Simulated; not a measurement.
# A ladder of settings on generalised stacking fault on (110) of BePd (80 atoms)

One fixed geometry of generalised stacking fault on (110) of BePd (80 atoms) is solved on a ladder of settings. A setting counts as converged where the r.m.s. difference of forces stays under 1 % of the r.m.s. force.

Program: an electronic-structure code. Level of theory: Kohn-Sham DFT, PBE, PAW (set soft_2), plane waves. Results are calculated unless marked as measured.

This is a report of a sequence of runs, with most program output left out.

**1. Starting point**

The cell holds 80 atoms: 40 Be and 40 Pd. Cell: a = 5.626 Å, b = 7.956 Å, c = 19.979 Å, α = 90.0°, β = 84.6°, γ = 90.0°. It derives from BePd (CsCl-type). CsCl-type BePd (a = 2.813 Å), cell with z along [110], 2 x 2 x 5 periods; the third cell vector is tilted by 0.667 of [001] and lengthened by 0 Å, so the cell holds one fault; displaced by a Gaussian of 0.01 Å.

What the set-up can't give: The cell is under 6 Å thick along one periodic direction, so every atom has periodic images of itself close by, which move with it. The host structure and its lattice constant were typed by rule, without a check against the phase diagram.

**2. Plane-wave single point**

The first run fixes the reference, at a cutoff of 420 eV.

input.yaml reads:

```yaml
crystal:
  lattice:
    - [5.626, 0.0, 0.0]
    - [0.0, 7.95637, 0.0]
    - [1.87531, 0.0, 19.89091]
  atoms:
    - { symbol: Be, position: [0.66895, 0.00027, 0.99902] }
    - { symbol: Pd, position: [0.21724, 0.99952, 0.09869] }
    - { symbol: Be, position: [0.16544, 0.99772, 0.00056] }
    - { symbol: Pd, position: [0.71612, 0.99882, 0.0999] }
    - { symbol: Be, position: [0.66412, 0.50274, 0.99906] }
    - { symbol: Pd, position: [0.21611, 0.5016, 0.099] }
    - { symbol: Be, position: [0.16831, 0.4996, 0.99955] }
    - { symbol: Pd, position: [0.7167, 0.50184, 0.09976] }
[... 68 atom lines left out ...]
    - { symbol: Be, position: [0.70099, 0.75024, 0.89841] }
    - { symbol: Pd, position: [0.91757, 0.75022, 0.0001] }
    - { symbol: Be, position: [0.20372, 0.75146, 0.89852] }
    - { symbol: Pd, position: [0.41569, 0.74853, 0.99856] }
kpoints:
  mp_grid: { grid: [4, 3, 1] }
hamiltonian:
  xc: pbe
scf:
  occupations: { method: fermi_dirac, width: 0.1 }
output:
  forces: true
  stress: true
  populations: true
  dos:
    method: { smearing: { sigma: 0.15 } }
    de: 0.1
    projected: { site_lists: { Be: [Be], Pd: [Pd] } }
  eigenvalues: true
  write_density: true
  write_potential: true
  volumetric_format: npy
```

Run with:

```sh
$ dft run input.yaml --threads 4 --pin off --max-ram 8192MiB --backend cpu --events-out ev --progress --plain --runs-dir out
```

Wall time 1.8 min (4 threads of Intel Xeon 6975P-C (Granite Rapids), shared host); peak memory 4.9 GiB; 6.7 min of CPU time.

The program notes that it cut back its work space to fit the memory limit.

Read from the output:

* free energy: -282667.6654 eV
* free energy per atom: -3533.3458 eV/atom
* SCF cycles: 8
* pressure: 4.766 GPa
* r.m.s. force component: 0.4284 eV/Å
* longest force: 2.346 eV/Å
* Fermi energy: 16.88 eV
* levels partly filled by over 2 per cent: 83
* spilling of the projection: 0.04988

The r.m.s. force component of 0.43 eV/Å and the pressure of 4.8 GPa set the scale for the differences below.

**3. Support functions low**

With localised support functions most steps grow linearly with size, though the diagonalisation grows faster unless the density matrix is cut; this run measures error and cost at this size. The level low gives here a grid of 30×48×96 points and a radius of 3.51 Å.

This step: Kohn-Sham DFT, PBE, PAW (set soft_2), localised support functions (low).

input.yaml, the sections that differ from step 2:

```yaml
scf:
  occupations: { method: fermi_dirac, width: 0.1 }
  eigensolver: { kind: { support_functions: { accuracy: low } } }
  mixing: { beta: 0.4 }
  max_iter: 150
output:
  forces: true
  stress: true
# crystal, kpoints, hamiltonian: as in step 2
```

It took 2.6 min on 4 threads; peak memory 2.9 GiB.

The program notes that the band table was not solved further than the SCF left it and it switched symmetry off.

Keys that differ from the reference: support_functions.accuracy = "low", scf.max_iter = 150 and scf.mixing.beta = 0.4.

Forces differ from the reference by 0.73 meV/Å r.m.s., 0.17 % of their size, well within a tolerance of 1 %; the energy by -1.6 meV/atom and the pressure by +0.025 GPa. It took 2.6 min and 14 cycles; the reference's time can't be set against it, since the two runs asked for unlike analyses.

**4. Functional PBEsol**

PBEsol restores the gradient expansion of exchange for slowly varying densities and usually gives shorter bonds in solids than PBE.

This step: Kohn-Sham DFT, PBEsol, PAW (set soft_2), plane waves.

input.yaml, the sections that differ from step 3:

```yaml
hamiltonian:
  xc: pbesol
scf:
  occupations: { method: fermi_dirac, width: 0.1 }
output:
  forces: true
  stress: true
  populations: true
  dos:
    method: { smearing: { sigma: 0.15 } }
    de: 0.1
    projected: { site_lists: { Be: [Be], Pd: [Pd] } }
  eigenvalues: true
# crystal, kpoints: as in step 3
```

It took 1.7 min on 4 threads; peak memory 4.9 GiB.

Forces differ from the reference by 9.0 meV/Å r.m.s., 2.1 % of their size; the pressure by -6.0 GPa.

**5. Cutoff 500 eV**

A higher cutoff tests whether the basis of the reference is converged. It goes from 420 to 500 eV.

This step: Kohn-Sham DFT, PBE, PAW (set soft_2), plane waves.

input.yaml, the sections that differ from step 4:

```yaml
hamiltonian:
  xc: pbe
output:
  forces: true
  stress: true
  populations: true
  dos:
    method: { smearing: { sigma: 0.08 } }
    de: 0.1
    projected: { site_lists: { Be: [Be], Pd: [Pd] } }
  eigenvalues: true
basis:
  ecutwfc: "500 eV"
# crystal, kpoints, scf: as in step 4
```

It took 2.4 min on 4 threads; peak memory 4.4 GiB; 8.7 min of CPU time.

Forces differ from the reference by 0.11 meV/Å r.m.s., 0.025 % of their size, well within a tolerance of 1 %; the energy by -1.2 meV/atom.

**6. Support functions medium**

The level medium is asked for. Here it resolves to the same grid and radius as in the run with support functions low, so the basis is not new.

This step: Kohn-Sham DFT, PBE, PAW (set soft_2), localised support functions (medium).

input.yaml, the sections that differ from step 5:

```yaml
scf:
  occupations: { method: fermi_dirac, width: 0.1 }
  eigensolver: { kind: { support_functions: { accuracy: medium } } }
  mixing: { beta: 0.4 }
  max_iter: 150
output:
  forces: true
  stress: true
# crystal, kpoints, hamiltonian: as in step 5
# basis: removed
```

Wall time 2.8 min (4 threads); peak memory 2.9 GiB; 11 min of CPU time.

Keys that differ from the reference: support_functions.accuracy = "medium", scf.max_iter = 150 and scf.mixing.beta = 0.4.

Forces differ from the reference by 0.73 meV/Å r.m.s., 0.17 % of their size, well within a tolerance of 1 %; the energy by -1.6 meV/atom and the pressure by +0.025 GPa. It took 2.8 min and 14 cycles; the reference's time can't be set against it, since the two runs asked for unlike analyses.

**7. Γ point alone**

Γ alone is the cheapest sampling; it is sound only if the cell is large enough.

This step: Kohn-Sham DFT, PBE, PAW (set soft_2), plane waves.

input.yaml, the sections that differ from step 6:

```yaml
kpoints:
  mp_grid: { grid: [1, 1, 1] }
scf:
  occupations: { method: fermi_dirac, width: 0.1 }
output:
  forces: true
  stress: true
  populations: true
  dos:
    method: { smearing: { sigma: 0.08 } }
    de: 0.1
    projected: { site_lists: { Be: [Be], Pd: [Pd] } }
  eigenvalues: true
# crystal, hamiltonian: as in step 6
```

The job ended after 8.4 s (4 threads; peak memory 1.5 GiB; 29 s of CPU time).

Forces differ from the reference by 175 meV/Å r.m.s., 41 % of their size, far over a tolerance of 1 %; the energy by +276 meV/atom and the pressure by +3.1 GPa. The setting is coarser than the default on purpose.

**8. All settings compared**

Each row is set against the plane-wave reference (Kohn-Sham DFT, PBE, PAW (set soft_2), plane waves; r.m.s. force component 0.428 eV/Å). Energies are set beside the reference only for runs with its functional, potentials and electron count. The program adds a Pulay correction for the finite basis to its stress, so pressure follows the cutoff otherwise than in a code without one. Times are for 4 threads of Intel Xeon 6975P-C (Granite Rapids), shared host. The reference's time includes the DOS and grids, which some other runs skip.

```csv
run,"Δ force, r.m.s. (meV/Å)",share of r.m.s. force (%),Δ energy (meV/atom),Δ pressure (GPa),cycles,time,host memory (GiB)
reference,-,-,-,-,8,1.8 min,4.9
support functions low,0.729,0.170,-1.61,0.0245,14,2.6 min,2.9
functional PBEsol,8.96,2.09,-,-6.03,8,1.7 min,4.9
cutoff 500 eV,0.106,0.0247,-1.20,-0.017,8,2.4 min,4.4
support functions medium,0.729,0.170,-1.61,0.0245,14,2.8 min,2.9
Γ point alone,175,40.9,276,3.11,9,8.4 s,1.5
```

**9. What the reference run shows**

With the settings judged, the reference run is read for its physics.

Neighbours are counted within 2.98 Å (Be-Be), 2.72 Å (Be-Pd), 3.16 Å (Pd-Pd), cutoffs set anew for this text.

Length of the force by element and coordination:

```csv
element,coordination,atoms,mean length of the force (eV/Å),spread,least,most
Be,all,40,0.469,0.760,0.0328,2.35
Be,12,4,1.84,0.0374,1.79,1.89
Be,13,4,2.12,0.136,2.01,2.35
Be,14,32,0.0915,0.0374,0.0328,0.231
Pd,all,40,0.349,0.425,0.0086,1.53
Pd,13,8,1.17,0.210,0.894,1.53
Pd,14,32,0.144,0.0634,0.0086,0.331
```

Density of states as counts of states in windows of 1 eV (from the Fermi level), total and the larger projections:

```csv
from (eV),to (eV),total,Pd d,Be s
-10,-9,2.1,0.0,1.9
-9,-8,7.5,0.4,6.4
-8,-7,14.3,3.0,9.6
-7,-6,57.4,39.6,13.8
-6,-5,82.5,73.5,3.3
-5,-4,82.6,75.5,2.5
-4,-3,104.7,96.5,4.1
-3,-2,89.5,77.2,6.3
-2,-1,23.5,13.8,4.2
-1,0,15.1,4.2,2.1
0,1,27.5,5.8,1.2
1,2,20.0,2.5,1.0
2,3,17.4,1.3,0.6
3,4,11.4,0.5,0.4
4,5,11.3,0.5,1.4
```

The stored curve holds about 479 of the 800 electrons; the rest, give or take the few that broadening carries across the Fermi level, lie in deeper levels below its range.

The levels nearest the highest filled one (over half full), pooled over k-points and spins:

```csv
level less the highest filled one (eV),occupation
-0.025,1.15
-0.0165,1.11
-0.0161,1.11
-0.0101,1.08
-0.0044,1.05
0,1.03
0.0082,0.985
0.0108,0.972
0.0124,0.965
0.0161,0.946
0.0171,0.941
0.0186,0.934
```

Valence density in the ca plane at fractional y = 0.000, with atoms of Be and Pd within 0.2 Å of it. It is the smooth field of the valence electrons, not physical close to the nuclei.

Ten even steps from '0' (0 e/Å³) to '9' (13 e/Å³), each cell a mean:
```
00000000000000000000000000011000000003762000
00000000000000000000000000000000000000110000
00002431000000000000000000000000000000000000
00015983000000024310000000000000000000000000
00015983000000169720000000243100000000000000
00002441000000159830000001597300000002431000
00000000000000024310000001598300000015983000
00000000000000000000000000244100000015983000
00000000000000000000000000000000000002441000
00001210000000000000000000000000000000000000
00014751000000012100000000000000000000000000
00016983000000147520000000121000000000000000
00014762000000169830000001476200000001210000
00000110000000037620000001698300000014751000
00000000000000001100000000376200000016983000
```
Columns run along c (16.0 Å, from fractional 0.00 to 0.80 of the cell), rows up along a (5.6 Å). Atoms in or near the plane, at fractional coordinates: Pd at (0.10, 0.22), Be at (0.00, 0.17), Pd at (0.10, 0.72), Be at (0.20, 0.93), Pd at (0.30, 0.15), Be at (0.20, 0.43), Pd at (0.30, 0.65), Be at (0.40, 0.87), Pd at (0.50, 0.08), Be at (0.40, 0.37), Pd at (0.50, 0.58), Be at (0.60, 0.80), Pd at (0.70, 0.02), Be at (0.60, 0.30) and more.

Electrostatic potential energy in the ca plane at fractional y = 0.000, with atoms of Be and Pd within 0.2 Å of it. With pseudopotentials it is smooth inside the atoms' cores, unlike the true potential.

Values in eV, 8 rows by 16 columns, each cell a mean:
```
 18  14  13  -5 -13  16  15  -2  -8   9   4   8   7  -7 -18  14
  8 -14 -20  11   9   2   2   3  -5  14  14  -6 -13  15  14  -1
-14 -19 -32  15  17 -24 -32  15  15 -12 -17  11   8   5   3   1
  7  11   6   7   6  -5 -15  14  14 -20 -33  15  17 -22 -33  14
 18  14  13  -4 -14  15  15  -1  -8   9   3   8   7  -6 -19  14
  8 -16 -20  11   9   3   1   3  -5  14  14  -5 -14  15  14   0
-15 -20 -30  15  17 -23 -33  15  15 -13 -18  11   7   4   3   1
  5  10   6   7   6  -5 -17  14  15 -20 -33  15  17 -23 -32  14
```
Columns run along c (16.0 Å, from fractional 0.00 to 0.80 of the cell; values clipped at the 3rd and 97th percentile), rows up along a (5.6 Å). Atoms in or near the plane, at fractional coordinates: Pd at (0.10, 0.22), Be at (0.00, 0.17), Pd at (0.10, 0.72), Be at (0.20, 0.93), Pd at (0.30, 0.15), Be at (0.20, 0.43), Pd at (0.30, 0.65), Be at (0.40, 0.87), Pd at (0.50, 0.08), Be at (0.40, 0.37), Pd at (0.50, 0.58), Be at (0.60, 0.80), Pd at (0.70, 0.02), Be at (0.60, 0.30) and more.

Forces differ by site in this geometry: Pd atoms with 13 neighbours bear 1.2 eV/Å on average, against 0.14 eV/Å for those with 14.

**10. Structure statistics**

These statistics describe the geometry on which the runs were made.

Density 8.61 g/cm³, 11.13 Å³ an atom.

Pair distribution functions g(r), in bins of 0.2 Å:

```csv
r (Å),total,Be-Be,Be-Pd,Pd-Pd
2.00,0.21,0.00,0.42,0.00
2.20,0.00,0.00,0.00,0.00
2.40,5.67,0.00,11.39,0.00
2.60,0.00,0.00,0.00,0.00
2.80,3.12,6.27,0.00,6.27
3.00,0.29,0.40,0.19,0.40
3.20,0.00,0.00,0.00,0.00
3.40,0.16,0.31,0.00,0.31
3.60,0.00,0.00,0.00,0.00
3.80,0.06,0.00,0.12,0.00
4.00,3.09,6.20,0.00,6.20
4.20,0.04,0.08,0.00,0.08
4.40,0.35,0.18,0.52,0.18
4.60,4.36,0.08,8.61,0.12
4.80,1.35,2.69,0.02,2.67
5.00,0.24,0.07,0.42,0.06
5.20,0.00,0.00,0.00,0.00
5.40,0.12,0.24,0.00,0.24
5.60,0.97,1.55,0.41,1.51
5.80,0.07,0.12,0.00,0.16
6.00,0.20,0.20,0.19,0.20
6.20,4.22,3.58,4.77,3.79
6.40,0.71,1.34,0.17,1.14
6.60,0.16,0.33,0.00,0.33
6.80,1.74,3.10,0.34,3.16
7.00,0.38,0.80,0.00,0.73
7.20,0.81,0.09,1.55,0.07
7.40,1.78,0.38,3.17,0.40
```

Bonds by pair of elements; cutoffs follow the first minimum of g(r), held within bounds set by covalent radii, and pairs that aren't listed don't count as bonded (cutoffs were set anew for this text, so counts can differ from the run's own analysis):

```csv
pair A-B,cutoff (Å),bonds,mean length (Å),spread (Å),shortest (Å),B about A,A about B
Be-Be,2.98,118,2.82,0.036,2.77,5.9,5.9
Be-Pd,2.72,312,2.43,0.063,2.01,7.8,7.8
Pd-Pd,3.16,120,2.82,0.04,2.78,6,6
```

How many atoms have how many bonded neighbours:

```csv
element,mean,12,13,14
Be,13.7,4,4,32
Pd,13.8,0,8,32
```

Bond length by coordination (bonds to H left out):

```csv
element,coordination,atoms,mean bond length (Å)
Be,12,4,2.57
Be,13,4,2.60
Be,14,32,2.60
Pd,13,8,2.60
Pd,14,32,2.60
```

By these cutoffs 80 % of Be atoms have 14 and 80 % of Pd atoms have 14 bonded neighbours.

Local excerpt of 15 atoms (numbers count through the whole input) about Be3, which has 13 bonded neighbours where the commonest count for Be is 14; x, y, z are measured from there.

```csv
atom,x,y,z,distance (Å),bonds,Fx,Fy,Fz (eV/Å)
Be3,0.00,0.00,0.00,0.00,13,-0.66,0.10,-2.25
Pd2,0.48,0.01,1.95,2.01,13,0.59,-0.02,1.41
Pd78,-1.40,-1.97,-0.01,2.41,13,-0.64,-0.05,-1.22
Pd80,1.40,-1.98,-0.04,2.43,13,-0.35,0.09,-0.82
Pd64,1.39,0.01,-2.00,2.44,14,0.28,0.07,-0.15
Pd74,-1.41,2.00,-0.03,2.45,13,-0.41,0.08,-1.00
Pd76,1.42,2.00,-0.02,2.46,13,-0.59,0.02,-0.98
Pd62,-1.40,0.02,-2.02,2.46,14,-0.17,-0.02,-0.01
Be1,-2.80,0.02,-0.03,2.80,12,-0.58,-0.04,-1.77
Be79,0.02,-1.96,-2.03,2.82,14,-0.22,-0.08,0.02
Be1,2.83,0.02,-0.03,2.83,12,-0.58,-0.04,-1.77
Be75,0.01,2.00,-2.01,2.84,14,-0.09,0.01,-0.01
Be17,-0.93,-1.97,1.98,2.94,13,0.56,-0.01,1.93
Be9,-0.96,2.00,1.96,2.96,13,0.61,0.05,1.92
Pd4,-2.34,0.01,1.98,3.06,13,0.47,0.04,0.93
```

The column of bonds counts only the pairs Be-Be within 2.98 Å, Be-Pd within 2.72 Å, Pd-Pd within 3.16 Å; other neighbours, such as metal atoms beside each other in a compound, aren't counted, and periodic images can show an atom twice.

**11. Outcome**

```json
{
 "free energy per atom": "-3533.3458 eV/atom",
 "density": "8.611 g/cm³",
 "pressure": "4.766 GPa",
 "r.m.s. force component": "0.4284 eV/Å",
 "wall time of the 6 DFT runs": "11 min"
}
```

Tightening the reference moves its forces by 0.025 % with a cutoff of 500 eV, within the tolerance. No finished run tests a denser k-mesh on its own, so convergence there is open, and in a cell without a clear gap sampling can be the largest error. Of the other numerical variants, support functions low (0.17 %) and support functions medium (0.17 %) stay within 1 % of the reference; Γ point alone (41 %) lies over 1 %. The change to functional PBEsol moves the forces by 9.0 meV/Å r.m.s. (2.1 %). At 80 atoms the fastest of the runs at a preset level, support functions low, takes roughly 1.5 times the time of plane waves (whose run also made extra analyses, so the like-for-like ratio is larger), in 14 SCF cycles against 8. Differences between support functions and plane waves include what basis error the plane-wave run still has.

83 levels are partly filled, by over 2 % (on the run's k-points), as in a metal. Forces differ by site in this geometry: Pd atoms with 13 neighbours bear 1.2 eV/Å on average, against 0.14 eV/Å for those with 14. With the cutoffs above, 80 % of Be atoms have 14 and 80 % of Pd atoms have 14 bonded neighbours.

**Limits.** The geometry was built by rule, was displaced at random and isn't relaxed at this level: its force components are 0.43 eV/Å r.m.s. The stress is far from hydrostatic: its diagonal is 3.9, 2.9, 7.5 GPa, compression counted positive. The pressure of 4.8 GPa belongs to a cell and atoms that aren't relaxed at this level.

[Logs are printed without paths, hosts, clocks, repeated set-up lines and the standing remarks that a program may print on its own settings, such as how far it seeks lower states.]

[Hosts, paths, dates, database ids (printed as entryN), source tags and the programs' standing remarks are cut or masked in the printed files.]
